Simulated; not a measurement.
# Charge state 0 of V_N-V_Al in AlN (F-43m), part 2 of 2

Wanted: the geometry of V_N-V_Al at charge 0 in AlN (F-43m), and the states that it brings. We take a cell of 54 host atoms with 1 N and 1 Al taken out.

Plane-wave PAW DFT, r2SCAN; relaxation and single points of a defect supercell.

So far: Starting point; Relaxation, r2SCAN.

### Step 3. Single point

Level of this step: plane-wave PAW DFT, r2SCAN; single point of a neutral defect supercell on the structure relaxed with r2SCAN.

Defect states can disperse in a cell of this size, so the energy is taken again at a 2×2×2 shifted mesh, on the relaxed structure. This run also reports how far each state near the gap is spread, and the spin density at the nuclei.

The sampling is now a 2×2×2 shifted mesh.

Contents of q0_M2.point/input.yaml:

```yaml
crystal:
  checkpoint: "../q0_M2.relax.run"
  host: checkpoint
basis:
  ecutwfc: 500
  xc_grid: 2
hamiltonian:
  xc: r2scan
kpoints:
  mp_grid: { grid: [2, 2, 2], shift: [0.5, 0.5, 0.5] }
magnetization:
  spin_polarized: true
  initial_magnetization: 2
  spin_locking: { lock_magnetization: hard }
scf:
  occupations: { method: fermi_dirac, width: 0.01 }
  max_iter: 60
output:
  forces: true
  eigenvalues: true
  charged_corrections:
    epsilon: 4.64
    static_epsilon: 8.52
    defect_position: [0.375, 0.375, 0.541667]
  eigenstates: { localisation: true }
  populations: true
  efg: {}
  band_densities: [{ bands: [v1, v1] }, { bands: [c1, c1] }]
  write_density: true
  write_potential: true
  volumetric_format: npy
checkpoint:
  read: "../q0_M2.relax.run"
  write: "../q0_M2.point.run"
  compress: false
  write_wavefunctions: false
  write_every: 100000
```

Started as:

```
dft run input.yaml --threads 4 --pin off --max-ram 7536MiB --backend cpu --events-out ev --progress --plain --runs-dir out
```

Numbers of over 12 decimals in the logs are rounded to 6 here.

What it wrote:

```text
[...]
crystal.checkpoint: the structure is that of <dir>, a `relax` run, at its step 6: its result, under r2scan at a charge of 0 e; 52 atoms read, 0 with a starting moment; crystal.structure_sha256 for this input is
[...]
Crystal: 52 atoms, lattice volume = 563.217 Å³
Basis set: ecut = 500 eV, 14331 PW (Γ), exchange–correlation on 144×144×144 points (8 copies of the dense FFT grid, shifted against one another)
Bands: 157, of which v1, the nominal top of the filled ones, is band 104 counted from 1 (103 counted from 0)
Symmetry: 1 space group operations
[...]
k-points: 4 of 8 (time reversal used)
[...]
Stability of the state it starts from, as read at its close in the collinear treatment: not read, because the mixer in use, unlike msr1, does not test its closes by its own steps (another_mixer); its run was given moments
Starting moments: Σ|m| = 2 μB on 52 of 52 sites; this step starts from the density that it was given
[...]
SCF iter  13: F=-24131.217802 eV  HF=-24131.217802 eV  |F-HF|=1.16e-10  |Δ(HF+E_count)|=   5.91e-8  Δρ=1.77e-6 (↑1.33e-6 ↓1.77e-6)  dr2=5.22e-8  dr2_τ=4.25e-10  dr2_m=1.89e-9  M=2.000 μB ∫|m|=2.249 μB  ethr=4.81e-11  ⟨swp⟩=18.2  Hψ=9583  notcnv=0
SCF 1 converged in 13 iterations: F = -24131.217802 eV  dr2 = 5.22e-8
[...]
this state was not tested for a lower state beside it, because the mixer in use, unlike msr1, does not test its closes by its own steps (another_mixer; see scf.mixing.algorithm and scf.lower_state_search)
SCF converged after 13 iterations
Magnetization: 2.0000 μB (105.0000 up, 103.0000 down)
Absolute magnetization: 2.2538 μB (∫|ρ↑−ρ↓|, with the PAW one-centre terms)
[...]
Per-site moments (μB) at R_I (Å): [(4.291664461305453e-6, 0.779307), (-0.00119654, 0.774266), (6.434118109506161e-5, 0.774266), [... 49 left out ...]
Free energy (F): -24131.217802 eV
[...]
Internal energy: -24131.217787 eV  (E = F + TS)
E sigma→0 (E₀):  -24131.217795 eV
Entropy (-TS):   -0.000014 eV (-0.000 meV/atom)
Fermi energy:    7.730071 (↑ 8.835754, ↓ 7.730071) eV
[...]
--- Forces (eV/Å), atoms counted from 1 ---
  atom   1  Al     0.02631438     0.02816992     0.07634958
  atom   2  N     -0.00389226    -0.01200791    -0.12311158
  [... 7 atoms left out ...]
  atom  10  N     -0.04119770     0.01535354     0.04286459
  [... 1 atom left out ...]
  atom  12  N     -0.09434104     0.03715383     0.02474306
  [... 9 atoms left out ...]
  atom  22  N      0.02013479    -0.04488285     0.04347121
  [... 1 atom left out ...]
  atom  24  N      0.04095189    -0.09813442     0.02170668
  [... 2 atoms left out ...]
  atom  27  Al    -0.17198082    -0.17368825    -0.15013650
  atom  28  N     -0.10622068    -0.11155050    -0.13227511
  [... 2 atoms left out ...]
  atom  31  Al     0.19716387    -0.18120219     0.18869513
  [... 6 atoms left out ...]
  atom  38  N      0.03127069    -0.10392432     0.04501637
  atom  39  Al     0.04166598     0.09651765    -0.21936863
  [... 3 atoms left out ...]
  atom  43  Al    -0.18211312     0.20073669     0.18899456
  [... 9 atoms left out ...]
  max |Σ_I F_I| component: 6.66e-2 eV/Å
--- PAW observables at the nuclei: V_zz in 10²¹ V/m², potentials from the cell's mean, atoms counted from 1 ---
  [... 18 lines on atoms farther from the defect left out ...]
  atom  10  N  V_zz =    +1.198912   η = 0.2643   by run symmetry: allowed
            electrostatic potential = -515.842603 V   contact ρ = 1409.208452 e/Å³   contact ρ_s (e/Å³): all electrons +0.002768, valence +0.006641
  [... 2 lines on atoms farther from the defect left out ...]
  atom  12  N  V_zz =    +5.579202   η = 0.0108   by run symmetry: allowed
[...]
atom  22  N  V_zz =    +1.199513   η = 0.2622   by run symmetry: allowed
[...]
atom  24  N  V_zz =    +5.561566   η = 0.0105   by run symmetry: allowed
[...]
atom  27  Al V_zz =    +3.019283   η = 0.1481   by run symmetry: allowed
[...]
atom  28  N  V_zz =    +6.871381   η = 0.0204   by run symmetry: allowed
[...]
atom  31  Al V_zz =    +2.953729   η = 0.2122   by run symmetry: allowed
[...]
atom  38  N  V_zz =    +1.206659   η = 0.3187   by run symmetry: allowed
[...]
atom  39  Al V_zz =    -1.099095   η = 0.5048   by run symmetry: allowed
[...]
atom  43  Al V_zz =    +2.942744   η = 0.2141   by run symmetry: allowed
[...]
--- Band table (eV; the first three rows and the last of 8) ---
[...]
[... further k-points left out ...]
--- Löwdin populations: 52 sites ---
  site symbol       q [e]    m [muB]
     0     Al      1.8670     0.0002
     1      N      6.0672    -0.0013
  [... 7 atoms left out ...]
     9      N      6.0519     0.0035
  [... 1 atom left out ...]
    11      N      5.8938     0.5374
  [... 9 atoms left out ...]
    21      N      6.0520     0.0035
  [... 1 atom left out ...]
    23      N      5.8944     0.5362
  [... 2 atoms left out ...]
    26     Al      2.0872     0.0392
    27      N      5.8523     0.6344
  [... 2 atoms left out ...]
    30     Al      2.0912     0.0408
  [... 6 atoms left out ...]
    37      N      6.0508     0.0063
    38     Al      1.8749    -0.0165
  [... 3 atoms left out ...]
    42     Al      2.0916     0.0408
  [... 9 atoms left out ...]
  spilling = 0.008515 (of n_electrons = 208.000000)
--- Band densities, each state counted as filled ---
  window                                       electrons  max residual (eV)  cut levels
  bands: [v1, v1]                    1.000000 + 1.000000             2.6e-4           0
  bands: [c1, c1]                    1.000000 + 1.000000             2.6e-4           0
```

The job ended after 2 min (4 threads of Arm Neoverse V1, shared host; peak memory 2.9 GiB).

In the SCF lines HF is the Harris–Foulkes energy and dr2 the Hartree energy of the density residual, in eV; the loop may stop once dr2 is under the threshold and the program's other checks hold. Hψ counts applications of the Hamiltonian.

Under r2SCAN at a 2×2×2 shifted mesh the largest force component on this structure is 0.22 eV/Å, so it isn't at rest in these settings.

States next to the filling edge at the first k-point, on the run's own zero (eigenstates.tsv). The participation number counts the atoms that a state is spread over, of 52; bands count from 0.

```tsv
spin	band	energy (eV)	occupation	participation	largest share on	share
down	97	5.945	1.00	25.1	N28	0.09
down	98	5.992	1.00	23.7	N52	0.08
down	99	6.092	1.00	32.2	N50	0.05
down	100	6.113	1.00	24.4	N28	0.09
down	101	6.583	1.00	6.9	N24	0.23
down	102	7.088	1.00	10.4	Al43	0.17
down	103	8.005	0.00	3.4	N28	0.52
down	104	8.096	0.00	3.7	N12	0.36
down	105	10.894	0.00	16.6	Al31	0.13
down	106	11.235	0.00	17.5	Al27	0.14
down	107	11.476	0.00	47.6	Al3	0.03
up	99	5.872	1.00	27.9	N28	0.06
up	100	6.028	1.00	28.4	N48	0.06
up	101	6.053	1.00	30.1	N50	0.06
up	102	6.176	1.00	8.4	N28	0.27
up	103	6.537	1.00	5.0	N24	0.30
up	104	6.899	1.00	9.5	Al43	0.18
up	105	10.778	0.00	14.5	Al27	0.15
up	106	11.134	0.00	14.0	Al27	0.15
up	107	11.431	0.00	47.6	Al3	0.03
up	108	11.620	0.00	44.2	Al27	0.05
up	109	11.650	0.00	41.9	Al31	0.05
```

Under r2SCAN at the first k-point of a 2×2×2 shifted mesh, the highest filled state is spin down, spread over 10 of 52 atoms, and the lowest empty one, 0.92 eV above it, is spin down, spread over 3 of 52 atoms.

Valence electrons by atom (Löwdin), nearest atoms first, with the excess over far atoms of the same element, which can also hold differences between inequivalent host sites (the log counts sites from 0):

```tsv
atom	distance from the centre (Å)	electrons	excess
Al27	2.35	2.087	0.219
Al43	2.36	2.092	0.223
Al31	2.36	2.091	0.223
N24	2.56	5.894	-0.165
N12	2.57	5.894	-0.166
N28	2.61	5.852	-0.207
N22	3.21	6.052	-0.007
N38	3.21	6.051	-0.009
```

The largest moments in the atoms' spheres: N28 0.43, N12 0.36, N24 0.36, N46 0.05, N34 0.05, N52 0.05 μB.

Isotropic hyperfine couplings from the contact spin densities (Fermi contact term with core polarisation, no dipolar part), the largest:

```tsv
atom	isotope	distance from the centre (Å)	contact spin density (e/Å³)	A (MHz)
N28	14N	2.61	0.652	15.6
N12	14N	2.57	0.597	14.3
N24	14N	2.56	0.596	14.3
Al25	27Al	3.93	-0.141	-12.2
Al33	27Al	3.24	-0.139	-12.0
Al45	27Al	3.23	-0.139	-12.0
Al7	27Al	3.92	-0.127	-11.0
Al19	27Al	3.91	-0.127	-11.0
Al27	27Al	2.35	0.126	10.8
Al17	27Al	3.23	-0.123	-10.7
```

Spin density in the ac plane at fractional y = 0.375, through the centre, with atoms of Al and N within 0.45 Å of it.

Ten even steps from '0' (-0.01 e/Å³) to '9' (0.44 e/Å³), each cell a mean:
```
00000000000000000000000000
00000000000000000000000000
00000000000000000000000000
10000000010110000000000001
21431000025221000000000001
10683000027921000001010000
00253100002630000000000000
00011000000110000000000000
00000000000000000000000000
00000000000000000000000000
00000000000000000000000000
00000000000000000000000000
00000000000000000000000000
00000000000000000000000000
00000000000000000000000000
00000000000000000000000000
00000000000000000000000000
00000000000000000000000000
00000000000000000000000000
00000000000000000000000000
00000000000000000000000000
00000000000000000000000000
00000000000000000000000000
00000000000000000000000000
```
Columns run along a (9.3 Å), rows up along c (9.3 Å). Atoms in or near the plane, at fractional coordinates: Al at (0.00, 0.00), N at (0.08, 0.09), Al at (0.00, 0.33), N at (0.09, 0.42), Al at (0.00, 0.67), N at (0.06, 0.76), Al at (0.33, 0.00), N at (0.42, 0.08), Al at (0.34, 0.33), N at (0.43, 0.76), Al at (0.67, 0.00), N at (0.75, 0.08), Al at (0.66, 0.33), N at (0.75, 0.42) and more.

Valence density in the ac plane at fractional y = 0.375, through the centre, with atoms of Al and N within 0.45 Å of it. It is the smooth field of the valence electrons, not physical close to the nuclei.

Values in e/Å³, 13 rows by 16 columns, each cell a mean:
```
0.1 0.2 0.2 0.2 0.1 0.1 0.2 0.2 0.2 0.2 0.1 0.1 0.2 0.2 0.2 0.2
0.8 0.6 0.2 0.1 0.1 0.4 0.9 0.5 0.1 0.1 0.4 0.7 0.4 0.1 0.1 0.4
1.7 2.2 0.6 0.1 0.1 0.3 1.6 2.1 0.7 0.2 0.4 1.7 2.2 0.7 0.2 0.4
0.7 1.6 0.8 0.2 0.0 0.1 0.5 1.4 1.1 0.3 0.2 1.0 2.1 1.4 0.4 0.2
0.1 0.3 0.3 0.1 0.0 0.0 0.0 0.2 0.3 0.2 0.1 0.2 0.4 0.5 0.3 0.1
0.4 0.3 0.1 0.1 0.0 0.0 0.0 0.0 0.1 0.1 0.3 0.4 0.3 0.1 0.1 0.2
1.1 1.8 0.7 0.2 0.1 0.1 0.1 0.1 0.1 0.1 0.5 1.5 1.4 0.4 0.1 0.3
0.8 2.5 2.0 0.6 0.2 0.1 0.2 0.2 0.2 0.1 0.3 1.5 2.7 1.3 0.3 0.2
0.2 0.6 0.8 0.5 0.2 0.1 0.2 0.2 0.2 0.1 0.1 0.3 0.8 0.7 0.4 0.1
0.2 0.2 0.2 0.1 0.2 0.2 0.2 0.2 0.1 0.2 0.2 0.2 0.2 0.2 0.1 0.2
0.9 1.1 0.4 0.1 0.2 0.6 1.2 0.6 0.2 0.1 0.4 1.1 0.8 0.2 0.1 0.3
1.1 2.7 1.7 0.4 0.2 0.7 2.3 2.3 0.7 0.2 0.4 1.7 2.7 1.1 0.3 0.2
0.4 1.1 1.3 0.6 0.2 0.2 0.8 1.4 0.9 0.3 0.1 0.6 1.4 1.1 0.4 0.1
```
Columns run along a (9.3 Å), rows up along c (9.3 Å). Atoms in or near the plane, at fractional coordinates: Al at (0.00, 0.00), N at (0.08, 0.09), Al at (0.00, 0.33), N at (0.09, 0.42), Al at (0.00, 0.67), N at (0.06, 0.76), Al at (0.33, 0.00), N at (0.42, 0.08), Al at (0.34, 0.33), N at (0.43, 0.76), Al at (0.67, 0.00), N at (0.75, 0.08), Al at (0.66, 0.33), N at (0.75, 0.42) and more.

Electrostatic potential energy in the ac plane at fractional y = 0.375, through the centre, with atoms of Al and N within 0.45 Å of it. With pseudopotentials it is smooth inside the atoms' cores, unlike the true potential.

Ten even steps from '0' (-32 eV) to '9' (13 eV), each cell a mean:
```
65689865665789855655898756
55689986555789875555789875
66789998766789988666889987
65789999985589999876899998
50169999983037888841278888
62038999996115767750037767
66458999999656655564137655
65789999999998756656777656
65689999999999855655888756
55689999999999975555789865
66789999999999988666889987
86689999999999999866789998
72148888899998888841378888
73005766789998766740037766
56314755557998645564137555
55777755655898656656777656
65689865665788755655898756
55689986555689875555789865
66789998766789987666889987
76689999876789999866899998
72148888861168888840278888
73005766761016766750037767
56314755565226655564137655
65778756656778656656778656
```
Columns run along a (9.3 Å; values clipped at the 3rd and 97th percentile), rows up along c (9.3 Å). Atoms in or near the plane, at fractional coordinates: Al at (0.00, 0.00), N at (0.08, 0.09), Al at (0.00, 0.33), N at (0.09, 0.42), Al at (0.00, 0.67), N at (0.06, 0.76), Al at (0.33, 0.00), N at (0.42, 0.08), Al at (0.34, 0.33), N at (0.43, 0.76), Al at (0.67, 0.00), N at (0.75, 0.08), Al at (0.66, 0.33), N at (0.75, 0.42) and more.

From the caveats of place-levels on the r2SCAN run of this state at a 2×2×2 shifted mesh, each cut to its opening words:

- charge 0 (2 μB): the far atoms show a dipole or second moment of the defect's charge, for which the correction takes or leaves out 0.212 eV: further moments aren't read, and [...]
- charge 0 (2 μB): flagged: stability check not made

### Step 4. Outcome

| Property | Result |
| --- | --- |
| charge | 0 |
| total moment | 2.00 μB, locked in the input |
| energy gained in the first finished relaxation of this state as set up | 1.80 eV, from the randomly displaced start |
| largest displacement from the ideal sites | 0.24 Å |
| atoms nearest to the centre | Al 2.35, Al 2.36, Al 2.36, N 2.56, N 2.57, N 2.61 Å |
| highest filled state at the first k-point | spin down, spread over 10 of 52 atoms |
| lowest empty state at the first k-point | 0.92 eV above it, spin down, spread over 3 of 52 atoms |
| largest moment in an atom's sphere | 0.43 μB on N28 |

What this shows: At charge 0 the cell relaxes by 1.80 eV from its start (a figure that depends in part on that start) in its first finished relaxation; after the last one (r2SCAN) atoms stand up to 0.24 Å from the ideal sites; at the first k-point the highest filled state is spread over 10 of 52 atoms and the lowest empty one lies 0.92 eV above it. place-levels (r2SCAN) holds charge 0 at 0 μB (lowest) and 2 μB (0.00 eV over the lowest), and puts (+1/0) at 1.40 eV and (0/−1) at 1.87 eV above the valence top, with a gap of 3.93 eV. The energy fell by 1.803 eV from the randomly displaced start; against the sites as typed, N28 ends farthest off, by 0.24 Å, once the mean shift is taken out. Keep in mind: r2SCAN makes the gap too small and tends to spread out bound carriers; force components of up to 0.22 eV/Å remain in a run at the final settings.

[Logs are printed without paths, hosts, clocks, repeated set-up lines and the standing remarks that a program may print on its own settings, such as how far it seeks lower states.]

[Hosts, paths, dates, database ids (printed as entryN), source tags and the programs' standing remarks are cut or masked in the printed files.]

[A defect's name tells the site on which it was built; relaxed atoms can leave that site.]

[For some hosts the program warned that the k-mesh of the response run may be too coarse for force constants and the static dielectric constant; such warnings are not shown here.]
